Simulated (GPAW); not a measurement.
**Energy-loss spectra of BN at finite momentum**

Aim: the loss function of BN against energy and momentum transfer, as electron energy-loss or inelastic X-ray scattering sees it. The cell comes from an older database entry, whose edges can differ from later determinations, mostly by under a per cent.

Method: DFT, LDA, plane-wave PAW (GPAW data sets), scalar-relativistic, RPA, finite momentum transfer, in GPAW 26.7.0.

The database entry behind the starting cell differs from later determinations by our own check (about 0.3 % short, minor phase), so it need not match the best structure at ambient conditions.

### Step 1. Starting point

Symmetry: P6_3/mmc, No. 194, hexagonal system. Conventional cell: a = 2.498 Å, b = 2.498 Å, c = 6.636 Å, α = 90.00°, β = 90.00°, γ = 120.00°. Nearest to N lie 3 B at 1.44 Å. Nearest to B lie 3 N at 1.44 Å. Farther neighbours and most contacts between anions are not listed.

Coordinates:

```
N B
1.0
     2.49824    0.00000    0.00000
    -1.24912    2.16354    0.00000
     0.00000    0.00000    6.63570
N B
2 2
Cartesian
  1.2491 0.7212 1.6589
  0.0000 1.4424 4.9768
  1.2491 0.7212 4.9768
  0.0000 1.4424 1.6589
```

### Step 2. Bands for the response

The response needs many more empty bands than the density does.

This step: DFT, LDA, plane-wave PAW (GPAW data sets), scalar-relativistic, bands at fixed density (GPAW 26.7.0).

Input file nscf.py:

```python
from ase.dft.bandgap import bandgap
from gpaw import GPAW, FermiDirac

calc = GPAW('gs.gpw').fixed_density(kpts={'size': (15, 15, 5), 'gamma': True}, nbands=43, convergence={'bands': 37},
                                    occupations=FermiDirac(0.001), txt='nscf.txt')
print('gap (eV)', bandgap(calc, output=None)[0])
print('direct gap (eV)', bandgap(calc, direct=True, output=None)[0])
print('top band over the Fermi level (eV)', min(calc.get_eigenvalues(kpt=k)[36] for k in range(len(calc.get_ibz_k_points()))) - calc.get_fermi_level())
calc.write('full.gpw', mode='all')
```

Command:

```sh
OMP_NUM_THREADS=1 python nscf.py
```

Numbers of over 12 decimals in the logs are rounded to 6 here.

The log of the run:

```text
Diagonalizing LCAO Hamiltonian
Converting LCAO to pw mode
convergence criteria:
- Maximum integral of absolute [eigenst]ate change: 4e-08 eV^2 / valence electron
maximum number of iterations: 150

SCF iterations
|iter     |      energy | eigst |  dens |
|iter:   1||             | +3.58 |       |
|iter:   2||             | +2.30 |       |
|iter:   3||             | +1.30 |       |
[...]
|iter:  12||             | -6.39 |       |
|iter:  13||             | -7.09 |       |
|iter:  14||             | -7.62c|       |
SCF steps: 14
  __  _  _
 | _ |_)|_||  |
 |__||  | ||/\| - 26.7.0

Versions:
  Python: 3.12.14
  ASE:    3.29.0
  Numpy:  2.5.5
  Scipy:  1.18.1
  Libxc:  7.0.0

Input parameters:
  mode=PW(ecut=500.0),
  convergence={'bands': 37},
  gpts=array([14, 14, 35]),
  kpts=MonkhorstPack(size=(15, 15, 5), gamma=True),
  maxiter=150,
  nbands=43,
  occupations=Occupations(name='fermi-dirac', width=0.001, fixmagmom=False),
  parallel={},
  xc=XC(name='LDA')

--- standard output ---
gap (eV) 4.081277
direct gap (eV) 4.503859
top band over the Fermi level (eV) 38.129135
```

Run time: 96 s. Hardware: 1 thread of Arm Neoverse V2, shared host; peak memory 0.24 GiB.

Read-outs, printed or worked out from the files:

```
gap on the k-mesh      : 4.081 eV
direct gap on the mesh : 4.504 eV
```

### Step 3. Loss at finite momentum

At finite momentum transfer the loss function −Im 1/ε shows plasmons and single-particle transitions.

This step: DFT, LDA, plane-wave PAW (GPAW data sets), scalar-relativistic, RPA, finite momentum transfer (GPAW 26.7.0).

Input file eels.py:

```python
import numpy as np
from gpaw.response.df import DielectricFunction

df = DielectricFunction('full.gpw', frequencies={'type': 'nonlinear', 'domega0': 0.03, 'omega2': 8},
                        ecut=50,
                        eta=0.15,
                        nbands=37,
                        txt='df.txt')
for i, q_c in enumerate([[0.0666666667, 0.0000000000, 0.0000000000], [0.1333333333, 0.0000000000, 0.0000000000], [0.2000000000, 0.0000000000, 0.0000000000], [0.2666666667, 0.0000000000, 0.0000000000], [0.3333333333, 0.0000000000, 0.0000000000], [0.4000000000, 0.0000000000, 0.0000000000]]):
    df.get_eels_spectrum(xc='RPA', q_c=np.array(q_c), filename=f'eels_{i}.csv')
```

Command:

```sh
OMP_NUM_THREADS=1 python eels.py
```

The log of the run:

```text
Using integrator: PointIntegrator
NonLinearFrequencyDescriptor(from 0.000 to 64.819 eV, 497 points)
Nonperiodic BCs:  [False False False]
Using integrator: PointIntegrator
NonLinearFrequencyDescriptor(from 0.000 to 64.819 eV, 497 points)
Nonperiodic BCs:  [False False False]

Calculating chi0 body with:
    Ground state adapter containing:
    Number of spins: 1
    Number of kpoints: 1125
    Number of irreducible kpoints: 119
    Number of completely occupied states: 8
    Number of partially occupied states: 8

    Linear response parametrization:
    q_c: [0.0666666667, 0.0, 0.0]
    Number of frequency points: 497
    Planewave cutoff: 50.0
    Number of bands: 37
    Number of planewaves: 35
    Broadening (eta): 0.15

Integrating chi0 body.

Symmetries of q_c:
    Direct symmetries (Uq -> q): 2
    Indirect symmetries (TUq -> q): 0
In total 2 allowed symmetries.

600 groups of equivalent kpoints. 46.666667% reduction.

Integral kind: spectral function
```

Elapsed: 1.7 min, on 1 thread; peak memory 0.23 GiB.

Read-outs, printed or worked out from the files:

```
centre of weight of the strongest loss peak in the window : 27.03 eV
```

The loss function −Im 1/ε(q,E) has structure finer than the step of the table below, so its rows give means over 1 eV, whole bins alone (the curve runs from 0 to 36 eV). Peaks (eV: height): q = 0.19 Å⁻¹ 8.2: 0.635, 28.0: 2.76; q = 0.39 Å⁻¹ 8.3: 0.626, 28.0: 2.64; q = 0.58 Å⁻¹ 8.8: 0.634, 28.2: 2.28; q = 0.77 Å⁻¹ 9.5: 0.613, 28.4: 1.92; q = 0.97 Å⁻¹ 10.2: 0.550, 27.6: 1.61.

The momentum lies along (0.87, 0.50, 0.00). Table of loss function −Im 1/ε(q,E) by energy loss; means over each step:

```tsv
energy loss (eV)	q = 0.19 Å⁻¹	q = 0.39 Å⁻¹	q = 0.58 Å⁻¹	q = 0.77 Å⁻¹	q = 0.97 Å⁻¹	q = 1.16 Å⁻¹
1	0.00104	9.5e-4	8.6e-4	7.7e-4	6.9e-4	6.2e-4
2	0.00229	0.00209	0.00187	0.00167	0.00148	0.00134
3	0.00421	0.00377	0.00333	0.00294	0.00260	0.00233
4	0.00987	0.00782	0.00650	0.00556	0.00481	0.00427
5	0.0515	0.0439	0.0345	0.0249	0.0179	0.0142
6	0.117	0.0980	0.0992	0.0911	0.0754	0.0685
7	0.329	0.218	0.155	0.166	0.168	0.160
8	0.545	0.524	0.337	0.188	0.190	0.194
9	0.321	0.437	0.572	0.442	0.218	0.181
10	0.138	0.170	0.257	0.431	0.455	0.273
11	0.0844	0.0837	0.110	0.175	0.261	0.340
12	0.0579	0.0738	0.0756	0.0913	0.153	0.168
13	0.0706	0.0767	0.0942	0.103	0.101	0.146
14	0.117	0.116	0.115	0.117	0.130	0.137
15	0.191	0.168	0.144	0.144	0.138	0.141
16	0.280	0.242	0.222	0.177	0.163	0.154
17	0.327	0.311	0.266	0.237	0.199	0.173
18	0.384	0.381	0.332	0.282	0.228	0.205
19	0.492	0.407	0.358	0.311	0.297	0.255
20	0.573	0.539	0.439	0.343	0.287	0.277
21	0.712	0.603	0.542	0.462	0.371	0.316
22	0.845	0.843	0.748	0.603	0.470	0.368
23	1.23	1.12	0.942	0.775	0.610	0.421
24	1.45	1.35	1.22	0.973	0.705	0.520
25	1.89	1.67	1.38	1.10	0.912	0.650
26	2.13	1.98	1.76	1.48	1.16	0.931
27	2.54	2.22	1.93	1.69	1.50	1.29
28	2.58	2.46	2.17	1.89	1.54	1.19
29	1.83	1.85	1.76	1.53	1.32	1.10
30	1.25	1.30	1.33	1.29	1.10	1.10
31	0.885	1.01	1.08	1.14	1.08	1.06
32	0.635	0.751	0.939	1.13	1.14	1.09
33	0.596	0.733	0.916	1.13	1.19	1.21
34	0.724	0.796	0.917	1.10	1.18	1.25
35	0.886	0.933	1.01	1.07	1.17	1.24
```

### Step 4. Summary of results

| Item | Value |
| --- | --- |
| centre of weight of the strongest loss peak in the window (loss at finite momentum, q = 0.19 per Å) | 27.0 eV |

At q = 0.19 Å⁻¹ the loss function has distinct maxima near 8.2 eV, 27.1 eV and 28.1 eV. Loss at finite momentum: the centre of weight of the main loss peak, taken over the points above half height, moves from 27.0 eV at q = 0.19 Å⁻¹ to 27.4 eV at 0.58 Å⁻¹. Heights and fine structure depend on the k-mesh and the broadening typed. The window ends at 36 eV, and stronger loss can lie above it. Excitons are missing, and the LDA gap sets the onset of loss too low as a rule.

[Machine, clock and banner lines and Python warnings are left out of the logs.]

[Logs are printed without paths, hosts, clocks, repeated set-up lines and the standing remarks that a program may print on its own settings, such as how far it seeks lower states.]

[Hosts, paths, dates, database ids (printed as entryN), source tags and the programs' standing remarks are cut or masked in the printed files.]
